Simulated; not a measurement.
**Magnetic state of HfCrAgS4 from several starts**

Does HfCrAgS4 prefer parallel or opposed moments?

Main program and level: unnamed code; PBEsol with U = 3.5 eV on Cr d; plane-wave spin-polarised DFT, collinear, default PAW files, self-consistent single point.

Report form: the programs' logs are mostly left out.

In doubt: couplings from runs with rigid moments are approximate, which bears on exchange couplings and what follows from them.

### 1. The structure

The structure is monoclinic, space group Cm (No. 8). The conventional cell has a = 14.178 Å, b = 3.602 Å, c = 6.099 Å, α = 90.00°, β = 114.62°, γ = 90.00°. Nearest to Hf lie 6 S at 2.50 to 2.58 Å. Cr has 6 S at 2.43 to 2.47 Å nearest. Nearest to Ag lie 6 S at 2.69 to 2.81 Å. Nearest to S lie 2 Cr at 2.44 Å and 1 Hf at 2.50 Å and 1 Ag at 2.69 Å. S has 1 Cr at 2.47 Å and 2 Hf at 2.51 Å and 1 Ag at 2.78 Å nearest. S has 1 Cr at 2.43 Å and 2 Hf at 2.58 Å and 2 Ag at 2.81 Å nearest. Farther neighbours and most contacts between anions are not listed.

### 2. Run 1 (ferro +)

The first start has every moment pointing the same way.

input.yaml reads:

```yaml
crystal:
  lattice:
    - [7.0890798228, -1.8009185, 0.0]
    - [7.0890798228, 1.8009185, 0.0]
    - [-2.5404333897, 0.0, 5.5442694717]
  atoms:
    - { symbol: Hf, position: [0.753259, 0.753259, 0.767285] }
    - { symbol: Cr, position: [0.246184, 0.246184, 0.232523], spin: 3.0 }
    - { symbol: Ag, position: [0.501651, 0.501651, 0.51934] }
    - { symbol: S, position: [0.638063, 0.638063, 0.9859] }
    - { symbol: S, position: [0.366489, 0.366489, 0.034189] }
    - { symbol: S, position: [0.14334, 0.14334, 0.467679] }
    - { symbol: S, position: [0.851014, 0.851014, 0.493084] }
magnetization:
  spin_polarized: true
kpoints:
  mp_grid: { grid: [8, 8, 4] }
hamiltonian:
  xc: pbesol
  hubbard:
    sites: [{ species: Cr, l: d, u_eff: 3.5 }]
    projectors: ortho-atomic
scf:
  occupations: { method: fermi_dirac, width: 0.1 }
checkpoint:
  write: ground.run
  compress: false
  write_wavefunctions: false
  write_every: 100000
```

Command:

```console
$ dft run input.yaml --threads 4 --pin off --max-ram 8192MiB --backend cpu --events-out ev --progress --plain --runs-dir out
```

Elapsed: 64 s, on 4 threads of Arm Neoverse V1, shared host; peak memory 1.2 GiB.

Site moment by atom:

```csv
atom,site moment (μB)
Hf1,0.01
Cr2,2.97
Ag3,-0.02
S4,-0.09
S5,-0.04
S6,-0.05
S7,-0.10
```

The run ends ferromagnetic, with moments up to 2.97 μB.

### 3. Order 2, typed as antiferro q=(0,1/2,1/2) +−

Wavevectors q are in fractions of the reciprocal vectors of the first cell as typed.

Now an order with opposed moments, at the same cutoff and smearing.

To compare like with like, the orbital state of the lowest run so far is carried over.

The cell is doubled to 14 atoms to hold this order.

input.yaml reads:

```yaml
crystal:
  lattice:
    - [7.0890798228, -1.8009185, 0.0]
    - [14.1781596456, 3.601837, 0.0]
    - [4.5486464331, 1.8009185, 5.5442694717]
  atoms:
    - { symbol: Hf, position: [0.753259, 0.992987, 0.767285] }
    - { symbol: Hf, position: [0.753259, 0.492987, 0.767285] }
    - { symbol: Cr, position: [0.246184, 0.0068305, 0.232523], spin: 3.0 }
    - { symbol: Cr, position: [0.246184, 0.5068305, 0.232523], spin: -3.0 }
    - { symbol: Ag, position: [0.501651, 0.9911555, 0.51934] }
    - { symbol: Ag, position: [0.501651, 0.4911555, 0.51934] }
    - { symbol: S, position: [0.638063, 0.8260815, 0.9859] }
    - { symbol: S, position: [0.638063, 0.3260815, 0.9859] }
    - { symbol: S, position: [0.366489, 0.16615, 0.034189] }
    - { symbol: S, position: [0.366489, 0.66615, 0.034189] }
    - { symbol: S, position: [0.14334, 0.8378305, 0.467679] }
    - { symbol: S, position: [0.14334, 0.3378305, 0.467679] }
    - { symbol: S, position: [0.851014, 0.178965, 0.493084] }
    - { symbol: S, position: [0.851014, 0.678965, 0.493084] }
magnetization:
  spin_polarized: true
kpoints:
  mp_grid: { grid: [7, 4, 4] }
hamiltonian:
  xc: pbesol
  hubbard:
    occupation_matrices:
      a1_more:
        matrix:
          - [0.979, 0.0326, 0.0, 0.0308, 0.0]
          - [0.0326, 0.7413, 0.0, -0.212, 0.0]
          - [0.0, 0.0, 0.6435, 0.0, 0.1977]
          - [0.0308, -0.212, 0.0, 0.7992, 0.0]
          - [0.0, 0.0, 0.1977, 0.0, 0.8641]
      a1_less:
        matrix:
          - [0.0656, -0.0115, 0.0, -0.0123, 0.0]
          - [-0.0115, 0.1647, 0.0, 0.0923, 0.0]
          - [0.0, 0.0, 0.2025, 0.0, -0.0782]
          - [-0.0123, 0.0923, 0.0, 0.1448, 0.0]
          - [0.0, 0.0, -0.0782, 0.0, 0.1168]
    sites:
      - { site: 2, l: d, u_eff: 3.5, starting_ns: [{ spin: up, occupation_matrix: a1_more }, { spin: down, occupation_matrix: a1_less }] }
      - { site: 3, l: d, u_eff: 3.5, starting_ns: [{ spin: up, occupation_matrix: a1_less }, { spin: down, occupation_matrix: a1_more }] }
    projectors: ortho-atomic
scf:
  occupations: { method: fermi_dirac, width: 0.1 }
  lower_state_search: "off"
checkpoint:
  write: ground.run
  compress: false
  write_wavefunctions: false
  write_every: 100000
output:
  write_density: true
  write_potential: true
  elf: true
  volumetric_format: npy
```

Elapsed: 1.8 min, on 4 threads; peak memory 2.7 GiB; 6.9 min of CPU time.

Site moment by atom:

```csv
atom,site moment (μB)
Hf1,0.00
Hf2,0.00
Cr3,2.93
Cr4,-2.93
Ag5,0.01
Ag6,-0.01
S7,0.00
S8,0.00
S9,-0.04
S10,0.04
S11,-0.05
S12,0.05
S13,0.00
S14,0.00
```

The run ends antiferromagnetic, with moments up to 2.93 μB, 4.99 meV an atom above the first run in free energy.

### 4. Run 3 (antiferro q=(0,0,1/2) +−)

The density is converged from the given moments; the state reached depends on that start.

To compare like with like, the orbital state of the lowest run so far is carried over.

The cell is doubled to 14 atoms to hold this order.

This run holds the same structure in another cell (b 14.629 → 7.314 Å, c 7.394 → 12.197 Å, α 49.0 → 113.8°, β 57.6 → 113.8°).

input.yaml, the sections that differ from step 3:

```yaml
crystal:
  lattice:
    - [7.0890798228, -1.8009185, 0.0]
    - [7.0890798228, 1.8009185, 0.0]
    - [-5.0808667794, 0.0, 11.0885389434]
  atoms:
    - { symbol: Hf, position: [0.753259, 0.753259, 0.3836425] }
    - { symbol: Hf, position: [0.753259, 0.753259, 0.8836425] }
    - { symbol: Cr, position: [0.246184, 0.246184, 0.1162615], spin: 3.0 }
    - { symbol: Cr, position: [0.246184, 0.246184, 0.6162615], spin: -3.0 }
    - { symbol: Ag, position: [0.501651, 0.501651, 0.25967] }
    - { symbol: Ag, position: [0.501651, 0.501651, 0.75967] }
    - { symbol: S, position: [0.638063, 0.638063, 0.49295] }
    - { symbol: S, position: [0.638063, 0.638063, 0.99295] }
    - { symbol: S, position: [0.366489, 0.366489, 0.0170945] }
    - { symbol: S, position: [0.366489, 0.366489, 0.5170945] }
    - { symbol: S, position: [0.14334, 0.14334, 0.2338395] }
    - { symbol: S, position: [0.14334, 0.14334, 0.7338395] }
    - { symbol: S, position: [0.851014, 0.851014, 0.246542] }
    - { symbol: S, position: [0.851014, 0.851014, 0.746542] }
kpoints:
  mp_grid: { grid: [8, 8, 2] }
# magnetization, hamiltonian, scf, checkpoint: as in step 3
# output: removed
```

Wall time 65 s (4 threads); peak memory 2.2 GiB; 4.2 min of CPU time.

Site moment by atom:

```csv
atom,site moment (μB)
Hf1,0.00
Hf2,0.00
Cr3,2.97
Cr4,-2.97
Ag5,0.00
Ag6,0.00
S7,0.08
S8,-0.08
S9,-0.04
S10,0.04
S11,-0.04
S12,0.04
S13,-0.10
S14,0.10
```

The run ends antiferromagnetic, with moments up to 2.97 μB, 0.907 meV an atom below the first run in free energy.

### 5. Start 4: antiferro q=(0,1/2,0) +−

A self-consistent run from these starting moments shows which magnetic state they lead to.

The shells start from the occupation matrices of the lowest run so far, in the hope that the orders share one orbital state.

This order needs a doubled cell of 14 atoms.

This run holds the same structure in another cell (b 7.314 → 14.629 Å, c 12.197 → 6.099 Å).

input.yaml reads:

```yaml
crystal:
  lattice:
    - [7.0890798228, -1.8009185, 0.0]
    - [14.1781596456, 3.601837, 0.0]
    - [-2.5404333897, 0.0, 5.5442694717]
  atoms:
    - { symbol: Hf, position: [0.753259, 0.3766295, 0.767285] }
    - { symbol: Hf, position: [0.753259, 0.8766295, 0.767285] }
    - { symbol: Cr, position: [0.246184, 0.123092, 0.232523], spin: 3.0 }
    - { symbol: Cr, position: [0.246184, 0.623092, 0.232523], spin: -3.0 }
    - { symbol: Ag, position: [0.501651, 0.2508255, 0.51934] }
    - { symbol: Ag, position: [0.501651, 0.7508255, 0.51934] }
    - { symbol: S, position: [0.638063, 0.3190315, 0.9859] }
    - { symbol: S, position: [0.638063, 0.8190315, 0.9859] }
    - { symbol: S, position: [0.366489, 0.1832445, 0.034189] }
    - { symbol: S, position: [0.366489, 0.6832445, 0.034189] }
    - { symbol: S, position: [0.14334, 0.07167, 0.467679] }
    - { symbol: S, position: [0.14334, 0.57167, 0.467679] }
    - { symbol: S, position: [0.851014, 0.425507, 0.493084] }
    - { symbol: S, position: [0.851014, 0.925507, 0.493084] }
magnetization:
  spin_polarized: true
kpoints:
  mp_grid: { grid: [8, 4, 4] }
hamiltonian:
  xc: pbesol
  hubbard:
    occupation_matrices:
      a1_more:
        matrix:
          - [0.9793, 0.0315, 0.0, 0.03, 0.0]
          - [0.0315, 0.7426, 0.0, -0.2114, 0.0]
          - [0.0, 0.0, 0.6432, 0.0, 0.1966]
          - [0.03, -0.2114, 0.0, 0.7998, 0.0]
          - [0.0, 0.0, 0.1966, 0.0, 0.8655]
      a1_less:
        matrix:
          - [0.0658, -0.0115, 0.0, -0.0126, 0.0]
          - [-0.0115, 0.1632, 0.0, 0.091, 0.0]
          - [0.0, 0.0, 0.2009, 0.0, -0.0771]
          - [-0.0126, 0.091, 0.0, 0.1434, 0.0]
          - [0.0, 0.0, -0.0771, 0.0, 0.1178]
    sites:
      - { site: 2, l: d, u_eff: 3.5, starting_ns: [{ spin: up, occupation_matrix: a1_more }, { spin: down, occupation_matrix: a1_less }] }
      - { site: 3, l: d, u_eff: 3.5, starting_ns: [{ spin: up, occupation_matrix: a1_less }, { spin: down, occupation_matrix: a1_more }] }
    projectors: ortho-atomic
scf:
  occupations: { method: fermi_dirac, width: 0.1 }
  lower_state_search: "off"
checkpoint:
  write: ground.run
  compress: false
  write_wavefunctions: false
  write_every: 100000
```

It took 1.7 min on 4 threads; peak memory 3 GiB.

The run ends antiferromagnetic, with moments up to 2.94 μB, 3.70 meV an atom above the first run in free energy.

### 6. Order 5, typed as ferro +

The same order again, its shells started from the orbital state of the lowest run.

input.yaml reads:

```yaml
crystal:
  lattice:
    - [7.0890798228, -1.8009185, 0.0]
    - [7.0890798228, 1.8009185, 0.0]
    - [-2.5404333897, 0.0, 5.5442694717]
  atoms:
    - { symbol: Hf, position: [0.753259, 0.753259, 0.767285] }
    - { symbol: Cr, position: [0.246184, 0.246184, 0.232523], spin: 3.0 }
    - { symbol: Ag, position: [0.501651, 0.501651, 0.51934] }
    - { symbol: S, position: [0.638063, 0.638063, 0.9859] }
    - { symbol: S, position: [0.366489, 0.366489, 0.034189] }
    - { symbol: S, position: [0.14334, 0.14334, 0.467679] }
    - { symbol: S, position: [0.851014, 0.851014, 0.493084] }
magnetization:
  spin_polarized: true
kpoints:
  mp_grid: { grid: [8, 8, 4] }
hamiltonian:
  xc: pbesol
  hubbard:
    occupation_matrices:
      a1_more:
        matrix:
          - [0.9793, 0.0315, 0.0, 0.03, 0.0]
          - [0.0315, 0.7426, 0.0, -0.2114, 0.0]
          - [0.0, 0.0, 0.6432, 0.0, 0.1966]
          - [0.03, -0.2114, 0.0, 0.7998, 0.0]
          - [0.0, 0.0, 0.1966, 0.0, 0.8655]
      a1_less:
        matrix:
          - [0.0658, -0.0115, 0.0, -0.0126, 0.0]
          - [-0.0115, 0.1632, 0.0, 0.091, 0.0]
          - [0.0, 0.0, 0.2009, 0.0, -0.0771]
          - [-0.0126, 0.091, 0.0, 0.1434, 0.0]
          - [0.0, 0.0, -0.0771, 0.0, 0.1178]
    sites:
      - { site: 1, l: d, u_eff: 3.5, starting_ns: [{ spin: up, occupation_matrix: a1_more }, { spin: down, occupation_matrix: a1_less }] }
    projectors: ortho-atomic
scf:
  occupations: { method: fermi_dirac, width: 0.1 }
  lower_state_search: "off"
checkpoint:
  write: ground.run
  compress: false
  write_wavefunctions: false
  write_every: 100000
```

Elapsed: 48 s, on 4 threads; peak memory 1.2 GiB.

The run ends ferromagnetic, with moments up to 2.97 μB.

It ends on the same state as the earlier run of this order.

### 7. Order 6, typed as antiferro q=(0,1/2,1/2) +−

The same order again, its shells started from the orbital state of the lowest run.

input.yaml reads:

```yaml
crystal:
  lattice:
    - [7.0890798228, -1.8009185, 0.0]
    - [14.1781596456, 3.601837, 0.0]
    - [4.5486464331, 1.8009185, 5.5442694717]
  atoms:
    - { symbol: Hf, position: [0.753259, 0.992987, 0.767285] }
    - { symbol: Hf, position: [0.753259, 0.492987, 0.767285] }
    - { symbol: Cr, position: [0.246184, 0.0068305, 0.232523], spin: 3.0 }
    - { symbol: Cr, position: [0.246184, 0.5068305, 0.232523], spin: -3.0 }
    - { symbol: Ag, position: [0.501651, 0.9911555, 0.51934] }
    - { symbol: Ag, position: [0.501651, 0.4911555, 0.51934] }
    - { symbol: S, position: [0.638063, 0.8260815, 0.9859] }
    - { symbol: S, position: [0.638063, 0.3260815, 0.9859] }
    - { symbol: S, position: [0.366489, 0.16615, 0.034189] }
    - { symbol: S, position: [0.366489, 0.66615, 0.034189] }
    - { symbol: S, position: [0.14334, 0.8378305, 0.467679] }
    - { symbol: S, position: [0.14334, 0.3378305, 0.467679] }
    - { symbol: S, position: [0.851014, 0.178965, 0.493084] }
    - { symbol: S, position: [0.851014, 0.678965, 0.493084] }
magnetization:
  spin_polarized: true
kpoints:
  mp_grid: { grid: [7, 4, 4] }
hamiltonian:
  xc: pbesol
  hubbard:
    occupation_matrices:
      a1_more:
        matrix:
          - [0.9793, 0.0315, 0.0, 0.03, 0.0]
          - [0.0315, 0.7426, 0.0, -0.2114, 0.0]
          - [0.0, 0.0, 0.6432, 0.0, 0.1966]
          - [0.03, -0.2114, 0.0, 0.7998, 0.0]
          - [0.0, 0.0, 0.1966, 0.0, 0.8655]
      a1_less:
        matrix:
          - [0.0658, -0.0115, 0.0, -0.0126, 0.0]
          - [-0.0115, 0.1632, 0.0, 0.091, 0.0]
          - [0.0, 0.0, 0.2009, 0.0, -0.0771]
          - [-0.0126, 0.091, 0.0, 0.1434, 0.0]
          - [0.0, 0.0, -0.0771, 0.0, 0.1178]
    sites:
      - { site: 2, l: d, u_eff: 3.5, starting_ns: [{ spin: up, occupation_matrix: a1_more }, { spin: down, occupation_matrix: a1_less }] }
      - { site: 3, l: d, u_eff: 3.5, starting_ns: [{ spin: up, occupation_matrix: a1_less }, { spin: down, occupation_matrix: a1_more }] }
    projectors: ortho-atomic
scf:
  occupations: { method: fermi_dirac, width: 0.1 }
  lower_state_search: "off"
checkpoint:
  write: ground.run
  compress: false
  write_wavefunctions: false
  write_every: 100000
```

Wall time 88 s (4 threads); peak memory 2.7 GiB; 5.7 min of CPU time.

The run ends antiferromagnetic, with moments up to 2.93 μB, 4.99 meV an atom above the first run in free energy.

It ends on the same state as the earlier run of this order.

### 8. Ranking

Lowest of the starts tried; no proof of the ground state. Ranking, by row:

```csv
typed order,final state,order kept,energy over the lowest (meV an atom),energy (meV a magnetic atom),largest moment (μB),net moment (μB a cell),atoms
"antiferro q=(0,0,1/2) +-",antiferromagnetic,yes,0,0,2.975,0,14
ferro +,ferromagnetic,yes,0.907,6.348,2.969,3.002,7
"antiferro q=(0,1/2,0) +-",antiferromagnetic,yes,4.606,32.24,2.944,0,14
"antiferro q=(0,1/2,1/2) +-",antiferromagnetic,yes,5.898,41.29,2.933,0,14
```

### 9. Against a Heisenberg model

Couplings from a run on the lowest state (rigid moments), for some of the shells:

```csv
pair,distance (Å),mean J (meV),range within the shell (meV)
Cr–Cr,3.60,7.36,0
Cr–Cr,6.10,0.521,0
Cr–Cr,7.08,-0.963,0
Cr–Cr,7.20,-0.715,0
Cr–Cr,7.31,0.0116,0
Cr–Cr,7.39,-0.0761,0
Cr–Cr,8.91,-0.0137,0
Cr–Cr,8.98,-0.122,0
```

With E = −Σ J e·e over ordered pairs, summed pair by pair out to 11.46 Å, the orders cost (meV a magnetic atom):

```csv
typed order,self-consistent,from the couplings
"antiferro q=(0,0,1/2) +-",0.0,0.0
ferro +,6.3,7.2
"antiferro q=(0,1/2,0) +-",32.2,28.0
"antiferro q=(0,1/2,1/2) +-",41.3,38.0
```

### 10. Outcome

| Quantity | Value |
| --- | --- |
| lowest state found | antiferromagnetic (typed antiferro q=(0,0,1/2) +−) |
| largest site moment in that state | 2.97 μB |
| net moment a cell in that state | 0 μB |
| next state | ferromagnetic, 6.35 meV a magnetic atom higher |

**Reading.** Of the runs that finished, the antiferromagnetic state from the start «antiferro q=(0,0,1/2) +−» lies lowest, with moments up to 2.97 μB, 6.3 meV a magnetic atom below the next, a ferromagnetic state. The moments on Cr change by no more than 2 % between the orders, so they keep their size. The couplings rank the orders as the self-consistent runs do; the largest miss is 4.19 meV, on an order at 32.2 meV.

**Limits.** The k meshes of the cells are not all equivalent, which blurs small differences. Only the starts of this study were tried, which is no proof of the ground state: further patterns and wavevectors are not in the ranking. The cell is a computed entry of a database, at its computed volume; whether it is the phase that this substance takes at low temperature was not checked, so the results belong to this structure alone. The program's own search for lower states was off in the run that this rests on.

[Logs and program files are shortened in this print: banners, set-up blocks, solver, clock and traceback lines can be left out without a mark of their own.]

[Logs are printed without paths, hosts, clocks, repeated set-up lines and the standing remarks that a program may print on its own settings, such as how far it seeks lower states.]

[Hosts, paths, dates, database ids (printed as entryN), source tags and the programs' standing remarks are cut or masked in the printed files.]

[Where a cell is said to come from a database of computed structures, the database is the Materials Project.]
